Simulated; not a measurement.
# The vacancy V_As in Li3As (P6_3/mmc) at charge +1

How does the lattice of Li3As (P6_3/mmc) respond to V_As at charge +1, and which states lie at the filling edge? The model is a cell of 72 host atoms with 1 As taken out.

Program: an electronic-structure code. Level of theory: plane-wave PAW DFT, PBEsol; relaxation and single points of a defect supercell at fixed charge in a uniform background. Results are calculated unless marked as measured.

## Step 1: The starting structure

The cell holds 71 atoms: 54 Li and 17 As. Its edges and angles: a = 12.987 Å, b = 12.987 Å, c = 7.729 Å, α = 90.0°, β = 90.0°, γ = 120.0°. It derives from Li3As (space group P6_3/mmc). Nearest the centre at fractional (0.556, 0.444, 0.750): Li57 at 2.50 Å, Li34 at 2.50 Å, Li65 at 2.50 Å, Li37 at 2.59 Å, Li36 at 2.59 Å, Li27 at 2.81 Å, Li30 at 2.81 Å, Li58 at 2.81 Å. The cell carries charge +1.

Coordinates:

```xyz
71
Lattice="12.9871 0.0000 0.0000 -6.4935 11.2472 0.0000 0.0000 0.0000 7.7292" Properties=species:S:1:pos:R:3 pbc="T T T"
Li    0.0000    0.0000    1.9323
Li    0.0000    0.0000    5.7969
Li    0.0000    2.4994    4.5188
Li    2.1645    1.2497    0.6542
Li    2.1645    1.2497    3.2104
Li    0.0000    2.4994    7.0750
As    0.0000    2.4994    1.9323
As    2.1645    1.2497    5.7969
Li   -2.1645    3.7491    1.9323
Li   -2.1645    3.7491    5.7969
Li   -2.1645    6.2484    4.5188
Li    0.0000    4.9987    0.6542
Li    0.0000    4.9987    3.2104
Li   -2.1645    6.2484    7.0750
As   -2.1645    6.2484    1.9323
As    0.0000    4.9987    5.7969
Li   -4.3290    7.4981    1.9323
Li   -4.3290    7.4981    5.7969
Li   -4.3290    9.9975    4.5188
Li   -2.1645    8.7478    0.6542
Li   -2.1645    8.7478    3.2104
Li   -4.3290    9.9975    7.0750
As   -4.3290    9.9975    1.9323
As   -2.1645    8.7478    5.7969
Li    4.3290    0.0000    1.9323
Li    4.3290    0.0000    5.7969
Li    4.3290    2.4994    4.5188
Li    6.4935    1.2497    0.6542
Li    6.4935    1.2497    3.2104
Li    4.3290    2.4994    7.0750
As    4.3290    2.4994    1.9323
As    6.4935    1.2497    5.7969
Li    2.1645    3.7491    1.9323
Li    2.1645    3.7491    5.7969
Li    2.1645    6.2484    4.5188
Li    4.3290    4.9987    0.6542
Li    4.3290    4.9987    3.2104
Li    2.1645    6.2484    7.0750
As    2.1645    6.2484    1.9323
Li    0.0000    7.4981    1.9323
Li    0.0000    7.4981    5.7969
Li    0.0000    9.9975    4.5188
Li    2.1645    8.7478    0.6542
Li    2.1645    8.7478    3.2104
Li    0.0000    9.9975    7.0750
As    0.0000    9.9975    1.9323
As    2.1645    8.7478    5.7969
Li    8.6581    0.0000    1.9323
Li    8.6581    0.0000    5.7969
Li    8.6581    2.4994    4.5188
Li   10.8226    1.2497    0.6542
Li   10.8226    1.2497    3.2104
Li    8.6581    2.4994    7.0750
As    8.6581    2.4994    1.9323
As   10.8226    1.2497    5.7969
Li    6.4935    3.7491    1.9323
Li    6.4935    3.7491    5.7969
Li    6.4935    6.2484    4.5188
Li    8.6581    4.9987    0.6542
Li    8.6581    4.9987    3.2104
Li    6.4935    6.2484    7.0750
As    6.4935    6.2484    1.9323
As    8.6581    4.9987    5.7969
Li    4.3290    7.4981    1.9323
Li    4.3290    7.4981    5.7969
Li    4.3290    9.9975    4.5188
Li    6.4935    8.7478    0.6542
Li    6.4935    8.7478    3.2104
Li    4.3290    9.9975    7.0750
As    4.3290    9.9975    1.9323
As    6.4935    8.7478    5.7969
```

The host's dielectric constants go in as inputs: (7.53, 7.53, 7.64) for the electrons alone, (12.05, 12.05, 12.19) with the ions, computed on the host (DFPT, PBEsol).

The cell's shortest repeat is 7.7 Å.

## Step 2: Geometry, PBEsol

Random displacements of about 0.05 Å break the site symmetry at the start, so that the relaxation can reach a distorted minimum if there is one. Forces are taken at one point at (¼, ¼, ¼). The cell holds 1 electron fewer than the neutral one, with a uniform background that keeps it neutral on the whole.

Input file qp1.relax/input.yaml:

```yaml
crystal:
  lattice:
    - [4.32903254, -3.0e-08, 0.0]
    - [-2.16451625, 3.74905217, 0.0]
    - [0.0, 0.0, 7.72919094]
  atoms:
    - { symbol: Li, position: [0.0, 0.0, 0.25] }
    - { symbol: Li, position: [0.0, 0.0, 0.75] }
    - { symbol: Li, position: [0.33333333, 0.66666667, 0.58463474] }
    - { symbol: Li, position: [0.66666667, 0.33333333, 0.08463474] }
    - { symbol: Li, position: [0.66666667, 0.33333333, 0.41536526] }
    - { symbol: Li, position: [0.33333333, 0.66666667, 0.91536526] }
    - { symbol: As, position: [0.33333333, 0.66666667, 0.25] }
    - { symbol: As, position: [0.66666667, 0.33333333, 0.75] }
  supercell: [3, 3, 1]
  defects: [{ vacancy: 39 }]
total_charge: 1
basis:
  ecutwfc: 420
  xc_grid: 2
hamiltonian:
  xc: pbesol
kpoints:
  mp_grid: { grid: [1, 1, 1], shift: [0.25, 0.25, 0.25] }
scf:
  occupations: { method: fixed }
  max_iter: 60
output:
  forces: true
  charged_corrections:
    epsilon: [7.53, 7.53, 7.64]
    static_epsilon: [12.05, 12.05, 12.19]
relax:
  f_tol: 0.02
  max_steps: 80
  random_displacement: { amplitude: 0.05, seed: 3319 }
checkpoint:
  write: "../qp1.relax.run"
  compress: false
  write_wavefunctions: true
  write_every: 100000
```

Run with:

```console
dft run input.yaml --threads 4 --pin off --max-ram 6594MiB --backend cpu --events-out ev --progress --plain --runs-dir out
```

Numbers of over 12 decimals in the logs are rounded to 6 here.

Log:

```text
[... repeated set-up lines and file paths are left out, and long positions are rounded to six places ...]
Engine: dft, aarch64-unknown-linux-gnu
Pseudopotentials: kind: paw
Pseudopotential: Li, paw, valence charge 3, recommended cutoff 420 eV (normal), Li.paw
Pseudopotential: As, paw, valence charge 15, recommended cutoff 420 eV (normal), As.paw
Functional definition: PBEsol
  exchange = pbesol_x
  correlation = pbesol_c
Crystal: 71 atoms, lattice volume = 1128.987 Å³
Basis set: ecut = 420 eV, 22093 PW (Γ), exchange–correlation on 180×180×108 points (8 copies of the dense FFT grid, shifted against one another)
Bands: 279, of which v1, the nominal top of the filled ones, is band 208 counted from 1 (207 counted from 0)
Symmetry: 1 space group operations
k-points: 1
Non-local potential: Li, projectors of the file, l = 0: 3, l = 1: 2, l = 2: 1
Non-local potential: As, projectors of the file, l = 0: 2, l = 1: 2, l = 2: 3, l = 3: 1
PAW form: soft (Blöchl's): semilocal exchange-correlation on the pseudo side does not see the compensation charge
PAW frozen core: As, regenerated for the run's functional, and the local potential with it (the file was generated under x = pbe(κ = 0.804, μ = 0.219515), c = pbe(β = 0.066725))
PAW one-centre angular grid: Li, 110 points (default); XC on 64 Gauss nodes
PAW one-centre angular grid: As, 590 points (default); XC on 64 Gauss nodes
Initial density: superposition of atomic densities (neutral atoms scaled as one to the charged cell's electrons: chi_scale 0, normalization atom), corrected by the library's trained network
Initial wavefunctions: pseudopotential atomic-orbital guess
Functional: x = pbesol(κ = 0.804, μ = 0.123457), c = pbesol(β = 0.046)
SCF iter   1: F=—  HF=-92836.439455 eV  |F-HF|=—  |Δ(HF+E_count)|=         —  Δρ=4.69e-3  dr2=1.11e0  ethr=1.77e-3  ⟨swp⟩=5.0  Hψ=774  notcnv=0  defer=67
preconditioner: auto → Resta (q_TF=auto, 2.310 Å⁻¹)  ε∞=3.3  [insulator: Δε(μ)=1.031 eV  Ē_g=8.542 eV  n_scr=232 (ndim 8)  ℏωp=13.0 eV  f_vac=0.000  ε∞_Penn≈3.3]
SCF iter   2: F=—  HF=-92836.156553 eV  |F-HF|=—  |Δ(HF+E_count)|=   2.83e-1  Δρ=2.43e-3  dr2=1.60e-1  ethr=2.67e-4  ⟨swp⟩=3.0  Hψ=310  notcnv=0  defer=69
SCF iter   3: F=—  HF=-92836.100175 eV  |F-HF|=—  |Δ(HF+E_count)|=   5.64e-2  Δρ=1.01e-3  dr2=2.38e-2  ethr=3.86e-5  ⟨swp⟩=3.0  Hψ=270  notcnv=0  defer=69
SCF iter   4: F=—  HF=-92836.092763 eV  |F-HF|=—  |Δ(HF+E_count)|=   7.41e-3  Δρ=2.28e-4  dr2=1.33e-3  ethr=5.72e-6  ⟨swp⟩=3.0  Hψ=349  notcnv=0  defer=69
SCF iter   5: F=—  HF=-92836.092448 eV  |F-HF|=—  |Δ(HF+E_count)|=   3.15e-4  Δρ=8.65e-5  dr2=1.19e-4  ethr=3.20e-7  ⟨swp⟩=2.0  Hψ=431  notcnv=0  defer=69
SCF iter   6: F=—  HF=-92836.092411 eV  |F-HF|=—  |Δ(HF+E_count)|=   3.69e-5  Δρ=3.81e-5  dr2=1.49e-5  ethr=2.85e-8  ⟨swp⟩=2.0  Hψ=359  notcnv=0  defer=69
SCF iter   7: F=-92836.092412 eV  HF=-92836.092412 eV  |F-HF|=7.00e-8  |Δ(HF+E_count)|=   1.14e-6  Δρ=5.02e-6  dr2=4.60e-7  ethr=2.40e-9  ⟨swp⟩=4.0  Hψ=701  notcnv=0
SCF 1 converged in 7 iterations: F = -92836.092412 eV  dr2 = 4.60e-7
  greatest PAW one-centre occupation: 1.000 electrons in one spin orbital (limit 2), on the Li atom at site 25 (counted from 0), in its partial waves of l = 0
relax step   1: F+E_penalty+E_count = -92836.09241191 eV  Δ(F+E_penalty+E_count) = +0.000e0 eV  max|allowed force component| = 6.106e-1 eV/Å  Δτ_max = 0.0000 Å  (7 SCF iters, dr2 threshold 1.00e-5 eV, accepted)
[... the SCF cycles and remarks between the steps are left out from here to the last step ...]
relax step   2: F+E_penalty+E_count = -92836.64352902 eV  Δ(F+E_penalty+E_count) = -5.511e-1 eV  max|allowed force component| = 1.983e-1 eV/Å  Δτ_max = 0.1990 Å  (5 SCF iters, dr2 threshold 2.33e-5 eV, accepted)
relax step   3: F+E_penalty+E_count = -92836.72973047 eV  Δ(F+E_penalty+E_count) = -8.620e-2 eV  max|allowed force component| = 3.575e-2 eV/Å  Δτ_max = 0.1237 Å  (6 SCF iters, dr2 threshold 2.46e-6 eV, accepted)
SCF iter   1: F=—  HF=-92836.731856 eV  |F-HF|=—  |Δ(HF+E_count)|=         —  Δρ=4.53e-4  dr2=2.83e-3  ethr=7.24e-6  ⟨swp⟩=5.0  Hψ=444  notcnv=0  defer=69
SCF iter   2: F=—  HF=-92836.731486 eV  |F-HF|=—  |Δ(HF+E_count)|=   3.70e-4  Δρ=2.37e-4  dr2=5.31e-4  ethr=6.81e-7  ⟨swp⟩=2.0  Hψ=288  notcnv=0  defer=67
SCF iter   3: F=—  HF=-92836.731427 eV  |F-HF|=—  |Δ(HF+E_count)|=   5.84e-5  Δρ=4.96e-5  dr2=3.47e-5  ethr=1.28e-7  ⟨swp⟩=2.0  Hψ=267  notcnv=0  defer=64
SCF iter   4: F=—  HF=-92836.731497 eV  |F-HF|=—  |Δ(HF+E_count)|=   6.93e-5  Δρ=1.01e-5  dr2=1.95e-6  ethr=8.34e-9  ⟨swp⟩=2.0  Hψ=423  notcnv=0  defer=64
SCF iter   5: F=—  HF=-92836.731496 eV  |F-HF|=—  |Δ(HF+E_count)|=   2.09e-7  Δρ=4.06e-6  dr2=2.57e-7  ethr=4.69e-10  ⟨swp⟩=2.0  Hψ=368  notcnv=0  defer=64
SCF iter   6: F=-92836.731496 eV  HF=-92836.731496 eV  |F-HF|=5.59e-9  |Δ(HF+E_count)|=   6.43e-8  Δρ=1.77e-6  dr2=3.13e-8  ethr=2.40e-11  ⟨swp⟩=4.0  Hψ=701  notcnv=0
SCF 4 converged in 6 iterations: F = -92836.731496 eV  dr2 = 3.13e-8
relax step   4: F+E_penalty+E_count = -92836.73149623 eV  Δ(F+E_penalty+E_count) = -1.766e-3 eV  max|allowed force component| = 8.544e-3 eV/Å  Δτ_max = 0.0158 Å  (6 SCF iters, accepted)
NSCF: frozen V_eff on 1 k-points
the band table was solved once a step of the walk had ended and its energy, with any forces and stress, was formed, with the checks that follow a solve (1194 applications of the Hamiltonian). They found nothing against the state; [...]
SCF converged after 6 iterations
Free energy (F): -92836.731496 eV
Harris-Foulkes:  -92836.731496 eV  (|F-HF|=5.59e-9)
Internal energy: -92836.731496 eV  (E = F + TS)
E sigma→0 (E₀):  -92836.731496 eV
Fermi energy:    4.287319 eV
--- Per-component energies (eV) ---
  E_band       = -9408.474061
  E_kinetic    = 2960.242833
  E_local      = -44322.856310  (includes V_loc(G=0)·N_el)
  E_nonlocal   = -13143.395549
  E_hartree    = 21961.202732
  E_xc         = -1917.179924
  E_vxc        = -2100.701169  (∫ρ·V_xc dr)
  E_paw        = -31552.232206  (= ΣΔE_a)
  E_vpaw       = 3275.829415  (= ΣTr[D̂ρ^β])
  E_aug_tail   = 0.000943  (compensation charges beyond the density's cutoff)
  E_ewald      = -26838.943303
  E_core_change = 16.429288  (= ΣΔE_core)
  E_smearing   = -0.000000  (= −TS)
  E_closure    = -0.000000  (closes the sum)
  E_deformation_potential = 12.924611  (in the stress; not in F)
  Σ components = -92836.731496   (vs F -92836.731496, Δ=0.00e0)
--- Forces (eV/Å), atoms counted from 1 ---
  atom   1  Li     0.00120565    -0.00011583    -0.00164024
  atom   2  Li     0.00186259    -0.00109685    -0.00028419
  [... 24 atoms left out ...]
  atom  27  Li    -0.00214989     0.00274843    -0.00159521
  [... 2 atoms left out ...]
  atom  30  Li     0.00139874    -0.00075905     0.00173103
  [... 3 atoms left out ...]
  atom  34  Li     0.00115988     0.00143933     0.00042675
  atom  35  Li     0.00089577    -0.00093252     0.00113877
  atom  36  Li    -0.00240667     0.00021194     0.00450094
  atom  37  Li    -0.00161376    -0.00169844    -0.00112556
  [... 19 atoms left out ...]
  atom  57  Li     0.00023652     0.00095639     0.00014808
  atom  58  Li    -0.00069684     0.00015702     0.00080678
  [... 2 atoms left out ...]
  atom  61  Li    -0.00014743    -0.00001496    -0.00137009
  [... 3 atoms left out ...]
  atom  65  Li    -0.00206280    -0.00140937    -0.00134964
  [... 6 atoms left out ...]
  max |Σ_I F_I| component: 2.29e-5 eV/Å
--- Charged-cell corrections in eV (Makov–Payne, q = +1.000 e, ε = [12.050, 12.050, 12.190]) ---
  F (periodic)     = -92836.731496  (uncorrected; the corrections below are reported, never added to it)
  E_corr1          = +0.152154  (monopole, q²α_M/2ε̄L, of the cell on which ε is isotropic)
  F Makov-Payne    = -92836.579342  (F + E_corr1; no measured alignment; for a localised charge, not one spread in a band: unchecked)
  no potential alignment in this run, which stands beside a crystal: run the host's input off dft write-host-input, and read the two finished runs by dft place-levels (neither reads a slab, a wire or a sheet, whose cell leaves a vacuum)
--- Band table (eV) ---
  k-point 0: bands = ["-41.1824", "-41.1640", "-41.0435", "-41.0432", [... 271 left out ...] "10.3756", "10.4329", "10.5038", "10.5153"]
--- Relaxed structure (4 steps of the walk, 4 accepted, 0 SCFs on fresh bases) ---
  F+E_penalty+E_count = -92836.73149623 eV   max|allowed force component| = 8.544e-3 eV/Å
  atoms:
    - { symbol: Li, position: [-0.000421, 0.000502, 0.248747] }
    - { symbol: Li, position: [0.000525, -0.000336, 0.748630] }
    [... 24 atoms left out ...]
    - { symbol: Li, position: [0.433716, 0.201478, 0.577632] }
    [... 2 atoms left out ...]
    - { symbol: Li, position: [0.433812, 0.200220, 0.922357] }
    [... 3 atoms left out ...]
    - { symbol: Li, position: [0.344864, 0.338727, 0.750826] }
    - { symbol: Li, position: [0.434449, 0.565480, 0.578414] }
    - { symbol: Li, position: [0.554709, 0.444231, 0.082100] }
    - { symbol: Li, position: [0.556480, 0.445059, 0.417549] }
    [... 19 atoms left out ...]
    - { symbol: Li, position: [0.660795, 0.339153, 0.748711] }
    - { symbol: Li, position: [0.800651, 0.567076, 0.577415] }
    [... 2 atoms left out ...]
    - { symbol: Li, position: [0.797768, 0.565465, 0.922275] }
    [... 3 atoms left out ...]
    - { symbol: Li, position: [0.661446, 0.655174, 0.750394] }
    [... 6 atoms left out ...]
```

It took 52 s on 4 threads of Arm Neoverse V2, shared host; peak memory 2 GiB.

The steps of the relaxation:

```csv
step,energy less that of the first step (eV),largest force component (eV/Å)
1,0.0000,0.6106
2,-0.5511,0.1983
3,-0.6373,0.0358
4,-0.6391,0.0085
```

The atoms that moved most (Å, from the sites as typed, ahead of the random displacement):

```csv
atom,dx,dy,dz,length
Li58,0.222,0.129,-0.056,0.263
Li30,0.005,-0.248,0.054,0.254
Li38,-0.207,0.120,0.051,0.245
Li27,-0.004,-0.234,-0.054,0.240
Li61,0.196,0.111,0.053,0.231
Li35,-0.194,0.111,-0.048,0.229
Li57,-0.114,0.065,-0.010,0.131
Li65,0.007,-0.130,0.003,0.130
```

The largest force component ends at 0.0085 eV/Å, within the tolerance of 0.02 eV/Å. The energy fell by 0.64 eV, counted from the randomly displaced start.

The atoms nearest to the centre after the run:

```csv
atom,distance (Å)
Li57,2.368
Li34,2.370
Li65,2.370
Li36,2.567
Li37,2.570
Li35,3.029
Li61,3.032
Li27,3.040
Li38,3.045
Li30,3.053
Li58,3.062
```

[end of part 1 of 2]

[Logs are printed without paths, hosts, clocks, repeated set-up lines and the standing remarks that a program may print on its own settings, such as how far it seeks lower states.]

[Hosts, paths, dates, database ids (printed as entryN), source tags and the programs' standing remarks are cut or masked in the printed files.]

[A defect's name tells the site on which it was built; relaxed atoms can leave that site.]

[For some hosts the program warned that the k-mesh of the response run may be too coarse for force constants and the static dielectric constant; such warnings are not shown here.]
